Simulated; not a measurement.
## Angle-resolved view of the (100) face of fcc Cu (8-atom slab)

Wanted: the bands by layer, the work function or ionisation potential, and valence spectra of the (100) face of fcc Cu (8-atom slab).

From the literature, measured:
- Work function, clean Cu(100) surface: 4.65 eV (UPS (He I) secondary electron cut-off, normal emission; single crystal cleaned by Ar+ bombardment and annealing in UHV). “Self-assembly of the chiral donor-acceptor molecule DCzDCN on Cu(100)”, 2023, arxiv:2310.19534.
- Work function, bare Cu(100) surface: 4.73 eV (clean single crystal surface, literature value; cited literature value, quoted in passing; measurement method and temperature not given). Quoted in “Contrasting Mechanisms for Photodissociation of Methyl Halides Adsorbed on Thin Films of C6H6 and C6F6”, 2021, arxiv:2101.10381.

Method: DFT, PBEsol, plane-wave PAW, scalar-relativistic; PAW set soft_1.

## Step 1: The starting structure

The structure is cubic, space group Fm-3m (No. 225). Conventional cell: a = 3.615 Å, b = 3.615 Å, c = 3.615 Å, α = 90.00°, β = 90.00°, γ = 90.00°. Cu has 12 Cu at 2.56 Å nearest.

Structure file:

```cif
data_structure
_symmetry_space_group_name_H-M 'P 1'
_symmetry_Int_Tables_number 1
_cell_length_a 2.5562
_cell_length_b 2.5562
_cell_length_c 2.5562
_cell_angle_alpha 60.000
_cell_angle_beta 60.000
_cell_angle_gamma 60.000
_cell_volume 11.81
loop_
_atom_site_label
_atom_site_type_symbol
_atom_site_fract_x
_atom_site_fract_y
_atom_site_fract_z
_atom_site_occupancy
Cu1 Cu 0.00000 0.00000 0.00000 1
```

## Step 2: The crystal that the slab is cut from

The crystal itself, as given and without relaxation, is the reference for what the surface changes.

input.yaml

```yaml
crystal:
  lattice:
    - [0.0, 1.8075, 1.8075]
    - [1.8075, 0.0, 1.8075]
    - [1.8075, 1.8075, 0.0]
  atoms:
    - { symbol: Cu, position: [0.0, 0.0, 0.0] }
kpoints:
  mp_grid: { grid: [12, 12, 12] }
scf:
  occupations: { method: fermi_dirac, width: 0.05 }
  n_extra_bands: 4
hamiltonian:
  xc: pbesol
  pseudopotentials: { kind: paw, paw: { folder: soft_1 }, xc_functional: pbe }
output:
  forces: true
  stress: true
```

Launch:

```console
> dft run input.yaml --threads 8 --pin off --max-ram 22528MiB --backend cpu --events-out ev --progress --plain --runs-dir out
```

Numbers of over 12 decimals in the logs are rounded to 6 here.

What it wrote:

```text
scf.n_extra_bands = 4 over 10 filled bands (N_el = 19.0): the run solves 14 bands
Engine: dft, x86_64-unknown-linux-gnu
Pseudopotentials: kind: paw
Pseudopotential: Cu, paw, valence charge 19, recommended cutoff 420 eV (normal), soft_1/Cu.paw
Functional definition: PBEsol
  exchange = pbesol_x
  correlation = pbesol_c
Crystal: 1 atoms, lattice volume = 11.810 Å³
Basis set: ecut = 420 eV, 259 PW (Γ), exchange–correlation on 36×36×36 points (8 copies of the dense FFT grid, shifted against one another)
Bands: 14, of which v1, the nominal top of the filled ones, is band 10 counted from 1 (9 counted from 0)
Symmetry: 48 space group operations
Space group: Fm-3m (ITA 225), of the structure as read, at distance tolerance 2.3e-5 Å
k-points: 72 of 1728
Non-local potential: Cu, projectors of the file, l = 0: 3, l = 1: 2, l = 2: 3, l = 3: 1
PAW form: soft (Blöchl's): semilocal exchange-correlation on the pseudo side does not see the compensation charge
PAW frozen core: Cu, regenerated for the run's functional, and the local potential with it (the file was generated under x = pbe(κ = 0.804, μ = 0.219515), c = pbe(β = 0.066725))
PAW one-centre angular grid: Cu, 590 points (default); XC on 64 Gauss nodes
Initial density: superposition of atomic densities (chi_scale 0.1, normalization cell)
Initial wavefunctions: pseudopotential atomic-orbital guess
Functional: x = pbesol(κ = 0.804, μ = 0.123457), c = pbesol(β = 0.046)
SCF iter   1: F=—  HF=-6589.850847 eV  |F-HF|=—  |Δ(HF+E_count)|=         —  Δρ=2.92e-1  dr2=5.99e0  ethr=3.10e-3  ⟨swp⟩=5.5  Hψ=4931  notcnv=0
preconditioner: auto → none  [metal: Δε(μ)=0.071 eV  Ē_g=15.736 eV  σ=0.050 eV  W_gap=0.34  n_scr=0 (ndim 8)  ℏωp=35.8 eV  f_vac=0.000  D(μ)=0.76/eV (n_scr^D=8)]
SCF iter   2: F=—  HF=-6588.785602 eV  |F-HF|=—  |Δ(HF+E_count)|=    1.07e0  Δρ=3.70e-2  dr2=1.21e-1  ethr=3.10e-3  ⟨swp⟩=2.6  Hψ=2448  notcnv=0  defer=14
SCF iter   3: F=—  HF=-6588.769985 eV  |F-HF|=—  |Δ(HF+E_count)|=   1.56e-2  Δρ=1.89e-2  dr2=2.84e-2  ethr=6.35e-4  ⟨swp⟩=1.8  Hψ=1539  notcnv=0  defer=14
SCF iter   4: F=—  HF=-6588.767226 eV  |F-HF|=—  |Δ(HF+E_count)|=   2.76e-3  Δρ=8.87e-4  dr2=3.18e-5  ethr=1.50e-4  ⟨swp⟩=2.0  Hψ=1288  notcnv=0  defer=16
SCF iter   5: F=—  HF=-6588.767279 eV  |F-HF|=—  |Δ(HF+E_count)|=   5.31e-5  Δρ=1.20e-4  dr2=9.46e-7  ethr=1.67e-7  ⟨swp⟩=2.0  Hψ=1465  notcnv=0  defer=16
SCF iter   6: F=—  HF=-6588.767278 eV  |F-HF|=—  |Δ(HF+E_count)|=   9.41e-7  Δρ=3.32e-5  dr2=7.68e-8  ethr=5.26e-10  ⟨swp⟩=4.0  Hψ=3096  notcnv=0
SCF iter   7: F=-6588.767278 eV  HF=-6588.767278 eV  |F-HF|=6.18e-11  |Δ(HF+E_count)|=   3.58e-9  Δρ=2.25e-6  dr2=3.51e-10  ethr=4.04e-10  ⟨swp⟩=3.0  Hψ=2598  notcnv=0
SCF 1 converged in 7 iterations: F = -6588.767278 eV  dr2 = 3.51e-10
  greatest PAW one-centre occupation: 1.000 electrons in one spin orbital (limit 2), on the Cu atom at site 0 (counted from 0), in its partial waves of l = 0
SCF converged after 7 iterations
Free energy (F): -6588.767278 eV
Harris-Foulkes:  -6588.767278 eV  (|F-HF|=6.18e-11)
Internal energy: -6588.764563 eV  (E = F + TS)
E sigma→0 (E₀):  -6588.765921 eV
Entropy (-TS):   -0.002714 eV (-2.714 meV/atom)
Fermi energy:    16.076246 eV
--- Per-component energies (eV) ---
  E_band       = -369.263263
  E_kinetic    = 261.946529
  E_local      = -4502.537574  (includes V_loc(G=0)·N_el)
  E_nonlocal   = 890.677525
  E_hartree    = 1904.096326
  E_xc         = -68.687202
  E_vxc        = -89.026794  (∫ρ·V_xc dr)
  E_paw        = -1778.013666  (= ΣΔE_a)
  E_vpaw       = -738.514977  (= ΣTr[D̂ρ^β])
  E_aug_tail   = 0.000992  (compensation charges beyond the density's cutoff)
  E_ewald      = -3296.453696
  E_core_change = 0.206203  (= ΣΔE_core)
  E_smearing   = -0.002714  (= −TS)
  E_closure    = 0.000000  (closes the sum)
  Σ components = -6588.767278   (vs F -6588.767278, Δ=0.00e0)
--- Forces (eV/Å), atoms counted from 1 ---
  atom   1  Cu    -0.00000000     0.00000000    -0.00000000
  max |Σ_I F_I| component: 4.93e-32 eV/Å
--- Stress (GPa, compression-positive) ---
       -6.612642       0.000000       0.000000
       -0.000000      -6.612642       0.000000
       -0.000000       0.000000      -6.612642
  P = ⅓ Tr σ = -6.6126 GPa (-66.126 kbar)
```

Elapsed: 1.5 s, on 8 threads of AMD EPYC 7B13 (Zen 3), shared host; peak memory 0.33 GiB; 2.3 s of CPU time.

Numbers from this step:

```
free energy             : -6588.7673 eV
energy at zero smearing : -6588.7659 eV
smearing term TS        : 0.002714 eV
Fermi energy            : 16.08 eV
symmetry operations     : 48
pressure                : -6.613 GPa
```

At this lattice the functional leaves a pressure of -6.6 GPa, which narrows the bands against the functional's own equilibrium.

The run ends at a pressure of -6.61 GPa.

## Step 3: Relaxing the atoms

System of this step: Cu. The cell holds 8 atoms: 8 Cu. Cell: a = 2.556 Å, b = 3.615 Å, c = 25.652 Å, α = 90.0°, β = 90.0°, γ = 135.0°. It derives from Cu. How the cell was made: stoichiometric; both faces alike. Regions: L1, 1 atom (1 Cu); L2, 1 atom (1 Cu); L3, 1 atom (1 Cu); mid, 2 atoms (2 Cu); rest, 3 atoms (3 Cu). Vacuum lies along c.

The cut or typed positions aren't at rest, and spectra shift with geometry, so the relaxation comes first. 2 atoms are held to stand for the bulk.

input.yaml

```yaml
crystal:
  lattice:
    - [2.556191014, 0.0, 0.0]
    - [-2.556191014, 2.556191014, 0.0]
    - [0.0, 0.0, 25.6525]
  atoms:
    - { symbol: Cu, position: [1.0, 1.0, 0.746613391] }
    - { symbol: Cu, position: [1.0, 0.5, 0.676152422] }
    - { symbol: Cu, position: [1.0, 1.0, 0.605691453] }
    - { symbol: Cu, position: [1.0, 0.5, 0.535230484] }
    - { symbol: Cu, position: [1.0, 1.0, 0.464769516] }
    - { symbol: Cu, position: [1.0, 0.5, 0.394308547] }
    - { symbol: Cu, position: [1.0, 1.0, 0.323847578] }
    - { symbol: Cu, position: [1.0, 0.5, 0.253386609] }
kpoints:
  mp_grid: { grid: [16, 16, 1] }
scf:
  occupations: { method: fermi_dirac, width: 0.05 }
  n_extra_bands: 8
hamiltonian:
  xc: pbesol
  pseudopotentials: { kind: paw, paw: { folder: soft_1 }, xc_functional: pbe }
output:
  forces: true
  write_potential: true
  volumetric_format: []
relax:
  f_tol: 0.03
  max_steps: 45
  constraints: [{ sites: [3, 4] }]
```

What it wrote:

```text
[...]
Crystal: 8 atoms, lattice volume = 167.616 Å³
Basis set: ecut = 420 eV, 3289 PW (Γ), exchange–correlation on 36×50×360 points (8 copies of the dense FFT grid, shifted against one another)
Bands: 84, of which v1, the nominal top of the filled ones, is band 76 counted from 1 (75 counted from 0)
Symmetry: 16 space group operations
[...]
k-points: 45 of 256
[...]
SCF iter   1: F=—  HF=-52716.727837 eV  |F-HF|=—  |Δ(HF+E_count)|=         —  Δρ=2.13e-1  dr2=4.53e1  ethr=3.10e-3  ⟨swp⟩=6.3  Hψ=14286  notcnv=0  defer=1
[...]
SCF iter   9: F=-52708.638367 eV  HF=-52708.638370 eV  |F-HF|=3.74e-6  |Δ(HF+E_count)|=   2.55e-6  Δρ=8.76e-5  dr2=1.31e-5  ethr=1.48e-8  ⟨swp⟩=11.5  Hψ=36080  notcnv=0
SCF 1 converged in 9 iterations: F = -52708.638367 eV  dr2 = 1.31e-5
[...]
relax step   1: F+E_penalty+E_count = -52708.63836659 eV  Δ(F+E_penalty+E_count) = +0.000e0 eV  max|allowed force component| = 4.712e-1 eV/Å  Δτ_max = 0.0000 Å  (9 SCF iters, dr2 threshold 2.25e-5 eV, accepted)
[...]
iter 1 solved again at ethr=1.08e-4 eV; its pass at ethr=3.10e-3 eV (dr2=1.64e-1 eV) is discarded
[...]
SCF iter   9: F=-52708.695545 eV  HF=-52708.695547 eV  |F-HF|=1.30e-6  |Δ(HF+E_count)|=   4.94e-6  Δρ=3.44e-5  dr2=1.46e-6  ethr=9.13e-9  ⟨swp⟩=11.0  Hψ=34791  notcnv=0
SCF 2 converged in 9 iterations: F = -52708.695545 eV  dr2 = 1.46e-6
relax step   2: F+E_penalty+E_count = -52708.69554534 eV  Δ(F+E_penalty+E_count) = -5.718e-2 eV  max|allowed force component| = 3.069e-1 eV/Å  Δτ_max = 0.0955 Å  (9 SCF iters, dr2 threshold 1.39e-5 eV, accepted)
SCF iter   1: F=—  HF=-52708.870491 eV  |F-HF|=—  |Δ(HF+E_count)|=         —  Δρ=2.40e-2  dr2=6.20e-1  ethr=3.04e-3  ⟨swp⟩=5.4  Hψ=10010  notcnv=0  defer=15
[...]
SCF iter   9: F=-52708.731174 eV  HF=-52708.731175 eV  |F-HF|=5.80e-7  |Δ(HF+E_count)|=   8.10e-6  Δρ=5.26e-5  dr2=3.02e-6  ethr=3.87e-9  ⟨swp⟩=10.5  Hψ=34172  notcnv=0
SCF 3 converged in 9 iterations: F = -52708.731174 eV  dr2 = 3.02e-6
relax step   3: F+E_penalty+E_count = -52708.73117445 eV  Δ(F+E_penalty+E_count) = -3.563e-2 eV  max|allowed force component| = 4.336e-2 eV/Å  Δτ_max = 0.1631 Å  (9 SCF iters, dr2 threshold 5.89e-6 eV, accepted)
SCF iter   1: F=—  HF=-52708.732518 eV  |F-HF|=—  |Δ(HF+E_count)|=         —  Δρ=1.67e-3  dr2=2.37e-3  ethr=3.18e-5  ⟨swp⟩=3.3  Hψ=7506  notcnv=0  defer=78
[...]
SCF iter   8: F=-52708.731663 eV  HF=-52708.731663 eV  |F-HF|=9.78e-8  |Δ(HF+E_count)|=   4.89e-8  Δρ=9.41e-6  dr2=9.75e-8  ethr=6.58e-11  ⟨swp⟩=8.5  Hψ=29119  notcnv=0
SCF 4 converged in 8 iterations: F = -52708.731663 eV  dr2 = 9.75e-8
relax step   4: F+E_penalty+E_count = -52708.73166329 eV  Δ(F+E_penalty+E_count) = -4.888e-4 eV  max|allowed force component| = 9.190e-4 eV/Å  Δτ_max = 0.0149 Å  (8 SCF iters, accepted)
NSCF: frozen V_eff on 45 k-points
the band table was solved once a step of the walk had ended and its energy, with any forces and stress, was formed, with the checks that follow a solve (18270 applications of the Hamiltonian). They found nothing against the state; the energy, forces and stress were not computed again (output.eigenvalues in the input reference)
WARN: The output density's exchange-correlation potential varies sharply where the density is thin. Do not read a vacuum level from v_tot or v_xc, or from such a field of the output density. On a cell that repeats whose density bears no net charge and no dipole along the vacuum's axis use v_es (v_loc + v_h of the components); under efield.dipole_correction with no amplitude use v_es + v_field, which holds any externa [...]
SCF converged after 8 iterations
Free energy (F): -52708.731663 eV
[...]
Internal energy: -52708.711873 eV  (E = F + TS)
E sigma→0 (E₀):  -52708.721768 eV
Entropy (-TS):   -0.019790 eV (-2.474 meV/atom)
Fermi energy:    7.119639 eV
[...]
--- Forces (eV/Å), atoms counted from 1 ---
  atom   1  Cu     0.00000000     0.00000000    -0.00032844
  atom   2  Cu     0.00000000     0.00000000    -0.00012021
  atom   3  Cu     0.00000000     0.00000000    -0.00091902
  atom   4  Cu     0.00000000     0.00000000    -0.26173168
  atom   5  Cu     0.00000000     0.00000000     0.26173168
  atom   6  Cu     0.00000000     0.00000000     0.00091902
  atom   7  Cu     0.00000000     0.00000000     0.00012021
  atom   8  Cu     0.00000000     0.00000000     0.00032844
  max |Σ_I F_I| component: 1.11e-17 eV/Å
--- Band table (eV; the first three rows and the last of 45) ---
  k-point 0: bands = [... 72 lower, 5.6040, 5.6040, 5.6506, 5.6516, 5.6790, 5.6790, 6.5063, 7.9305, ... 4 higher]
  k-point 1: bands = [... 72 lower, 5.5545, 5.6075, 5.6104, 5.6344, 5.6520, 5.6926, 6.7285, 8.1162, ... 4 higher]
  k-point 2: bands = [... 72 lower, 5.4887, 5.5628, 5.5719, 5.6743, 5.6874, 6.0141, 7.2069, 8.5930, ... 4 higher]
  k-point 44: bands = [... 72 lower, 8.7059, 8.7059, 9.6222, 9.6222, 10.9655, 10.9655, 12.4479, 12.4479, ... 4 higher]
--- Relaxed structure (4 steps of the walk, 4 accepted, 0 SCFs on fresh bases) ---
  F+E_penalty+E_count = -52708.73166329 eV   max|allowed force component| = 9.190e-4 eV/Å
  atoms:
    - { symbol: Cu, position: [1.0, 1.0, 0.737112] }
    - { symbol: Cu, position: [1.0, 0.5, 0.671272] }
    - { symbol: Cu, position: [1.0, 1.0, 0.603031] }
    - { symbol: Cu, position: [1.0, 0.5, 0.535230484] }
    - { symbol: Cu, position: [1.0, 1.0, 0.464769516] }
    - { symbol: Cu, position: [1.0, 0.5, 0.396969] }
    - { symbol: Cu, position: [1.0, 1.0, 0.328728] }
    - { symbol: Cu, position: [1.0, 0.5, 0.262888] }
```

The job ended after 19 s (8 threads; peak memory 1.2 GiB; 2.4 min of CPU time).

The steps of the relaxation:

| step | energy less that of the first step (eV) | largest force component (eV/Å) |
| --- | --- | --- |
| 1 | 0.0000 | 0.4712 |
| 2 | -0.0572 | 0.3069 |
| 3 | -0.0928 | 0.0434 |
| 4 | -0.0933 | 0.0009 |

Forces are held to the 16 operations that the run works with; a distortion that breaks them can't arise in this run.

The atoms that moved most (Å):

| atom | dx | dy | dz | length |
| --- | --- | --- | --- | --- |
| Cu1 | 0.000 | 0.000 | -0.244 | 0.244 |
| Cu8 | 0.000 | 0.000 | 0.244 | 0.244 |
| Cu7 | 0.000 | 0.000 | 0.125 | 0.125 |
| Cu2 | 0.000 | 0.000 | -0.125 | 0.125 |
| Cu3 | 0.000 | 0.000 | -0.068 | 0.068 |
| Cu6 | 0.000 | 0.000 | 0.068 | 0.068 |

The relaxed structure:

```cif
data_structure
_symmetry_space_group_name_H-M 'P 1'
_symmetry_Int_Tables_number 1
_cell_length_a 2.5562
_cell_length_b 3.6150
_cell_length_c 25.6525
_cell_angle_alpha 90.000
_cell_angle_beta 90.000
_cell_angle_gamma 135.000
_cell_volume 167.62
loop_
_atom_site_label
_atom_site_type_symbol
_atom_site_fract_x
_atom_site_fract_y
_atom_site_fract_z
_atom_site_occupancy
Cu1 Cu 0.00000 0.00000 0.73711 1
Cu2 Cu 0.00000 0.50000 0.67127 1
Cu3 Cu 0.00000 0.00000 0.60303 1
Cu4 Cu 0.00000 0.50000 0.53523 1
Cu5 Cu 0.00000 0.00000 0.46477 1
Cu6 Cu 0.00000 0.50000 0.39697 1
Cu7 Cu 0.00000 0.00000 0.32873 1
Cu8 Cu 0.00000 0.50000 0.26289 1
```

Numbers from this step:

* free energy: -52708.7317 eV
* energy at zero smearing: -52708.7218 eV
* smearing term TS: 0.01979 eV
* Fermi energy: 7.120 eV
* symmetry operations: 16
* work function, upper face: 4.648 eV
* work function, lower face: 4.648 eV

The relaxation ends 12 meV an atom lower, with a largest force component of 9.2e-4 eV/Å on the free atoms.

## Step 4: Bands by layer

The main run: bands along the zone's path, each state's share in the top and middle regions, the DOS and the planar potential.

input.yaml

```yaml
crystal:
  lattice:
    - [2.556191014, 0.0, 0.0]
    - [-2.556191014, 2.556191014, 0.0]
    - [0.0, 0.0, 25.6525]
  atoms:
    - { symbol: Cu, position: [1.0, 1.0, 0.7371123442] }
    - { symbol: Cu, position: [1.0, 0.5, 0.6712716597] }
    - { symbol: Cu, position: [1.0, 1.0, 0.6030306178] }
    - { symbol: Cu, position: [1.0, 0.5, 0.535230484] }
    - { symbol: Cu, position: [1.0, 1.0, 0.464769516] }
    - { symbol: Cu, position: [1.0, 0.5, 0.3969693822] }
    - { symbol: Cu, position: [1.0, 1.0, 0.3287283403] }
    - { symbol: Cu, position: [1.0, 0.5, 0.2628876558] }
kpoints:
  mp_grid: { grid: [20, 20, 1] }
scf:
  occupations: { method: fermi_dirac, width: 0.05 }
  n_extra_bands: 8
hamiltonian:
  xc: pbesol
  pseudopotentials: { kind: paw, paw: { folder: soft_1 }, xc_functional: pbe }
output:
  forces: true
  write_potential: true
  volumetric_format: []
  dos:
    projected: true
    de: 0.05
    e_range: [-30, 12]
    method: { smearing: { sigma: 0.15, scheme: gaussian } }
  eigenstates:
    kpoints:
      - [0.5, 0.0, 0.0]
      - [0.45833333, 0.0, 0.0]
      - [0.41666667, 0.0, 0.0]
      - [0.375, 0.0, 0.0]
      - [0.33333333, 0.0, 0.0]
      - [0.29166667, 0.0, 0.0]
      # [... 29 more points ...]
      - [0.05555556, 0.05555556, 0.0]
      - [0.02777778, 0.02777778, 0.0]
    e_range: [-8.0, 4.0]
    unfold:
      supercell_matrix: [[1, 0, 0], [0, 1, 0], [0, 0, 1]]
      layers:
        axis: 3
        edges: [0.106957, 0.362849, 0.400038, 0.599962, 0.637151, 0.893042]
```

What it wrote:

```text
[...]
Crystal: 8 atoms, lattice volume = 167.616 Å³
Basis set: ecut = 420 eV, 3289 PW (Γ), exchange–correlation on 36×50×360 points (8 copies of the dense FFT grid, shifted against one another)
Bands: 84, of which v1, the nominal top of the filled ones, is band 76 counted from 1 (75 counted from 0)
Symmetry: 16 space group operations
[...]
k-points: 66 of 400
[...]
SCF iter   1: F=—  HF=-52716.934259 eV  |F-HF|=—  |Δ(HF+E_count)|=         —  Δρ=2.12e-1  dr2=4.47e1  ethr=3.10e-3  ⟨swp⟩=6.4  Hψ=21489  notcnv=0
[...]
SCF iter  12: F=-52708.733068 eV  HF=-52708.733068 eV  |F-HF|=2.03e-8  |Δ(HF+E_count)|=   2.22e-7  Δρ=5.33e-6  dr2=3.66e-8  ethr=6.58e-11  ⟨swp⟩=15.9  Hψ=46169  notcnv=0
SCF 1 converged in 12 iterations: F = -52708.733068 eV  dr2 = 3.66e-8
[...]
SCF converged after 12 iterations
Free energy (F): -52708.733068 eV
[...]
Internal energy: -52708.713058 eV  (E = F + TS)
E sigma→0 (E₀):  -52708.723063 eV
Entropy (-TS):   -0.020011 eV (-2.501 meV/atom)
Fermi energy:    7.123446 eV
[...]
--- Forces (eV/Å), atoms counted from 1 ---
  atom   1  Cu     0.00000000     0.00000000     0.00296533
  atom   2  Cu    -0.00000000     0.00000000     0.00130810
  atom   3  Cu     0.00000000     0.00000000     0.01290503
  atom   4  Cu     0.00000000     0.00000000    -0.26747855
  atom   5  Cu     0.00000000    -0.00000000     0.26747855
  atom   6  Cu     0.00000000     0.00000000    -0.01290503
  atom   7  Cu     0.00000000     0.00000000    -0.00130810
  atom   8  Cu     0.00000000     0.00000000    -0.00296533
  max |Σ_I F_I| component: 2.17e-17 eV/Å
--- Band table (eV; the first three rows and the last of 66) ---
  k-point 0: bands = [... 72 lower, 5.6006, 5.6006, 5.6491, 5.6500, 5.6719, 5.6719, 6.5005, 7.9284, ... 4 higher]
  k-point 1: bands = [... 72 lower, 5.5892, 5.5905, 5.6063, 5.6191, 5.6475, 5.6847, 6.6494, 8.0492, ... 4 higher]
  k-point 2: bands = [... 72 lower, 5.4748, 5.5774, 5.5814, 5.6620, 5.6870, 5.8389, 6.9925, 8.3734, ... 4 higher]
  k-point 65: bands = [... 72 lower, 8.6946, 8.6946, 9.6146, 9.6146, 10.9589, 10.9589, 12.4387, 12.4387, ... 4 higher]
```

Elapsed: 12 s, on 8 threads; peak memory 1.4 GiB; 90 s of CPU time.

Numbers from this step:

```yaml
free_energy: -52708.7331 eV
energy_at_zero_smearing: -52708.7231 eV
smearing_term_ts: 0.02001 eV
fermi_energy: 7.123 eV
zero_of_energy: Fermi level
share_of_occupied_states_in_no_projected_shell: 0.0147 of the occupied states in the window
dos_at_the_fermi_level: 2.420 states/eV/cell
work_function_upper_face: 4.656 eV
work_function_lower_face: 4.656 eV
```

A(k,E), total over k along the path and E. Zero: Fermi level.

Ten even steps from '0' (0.1 eV⁻¹) to '9' (20.5 eV⁻¹), each cell a mean:
```
100000000000000000000000000000
010000000001000000110000000000
100000000000000100110000000000
000000000000001000010000000000
000000000000101000110000000010
000000000000011000010000000001
000000000000231000000000000002
101100000001222101001000000012
642222344333322222223233443343
899656777666566678766667776666
345997888854444576666678887544
222257756888777422334687568887
223444444467997654456544444679
334663211222223544445432112222
556533212232111356543332122321
542112222211112222341122222111
211100121001343111111001210013
000000000001100110001000000011
000000000000000000000000000000
000000000000000000000000000000
000000000000000000000000000000
000000000000000000000000000000
```
Columns: k along the path (Å⁻¹) from 0 to 6.94 (not evenly spaced); rows upwards: E (eV) from -7.7 to 2.65.

[end of part 1 of 3]

[Logs are printed without paths, hosts, clocks, repeated set-up lines and the standing remarks that a program may print on its own settings, such as how far it seeks lower states.]

[Hosts, paths, dates, database ids (printed as entryN), source tags and the programs' standing remarks are cut or masked in the printed files.]

[Maps of the electrostatic potential energy from the program leave out the sawtooth potential of an applied field or a dipole correction, so their vacuum need not be flat; work functions include it.]
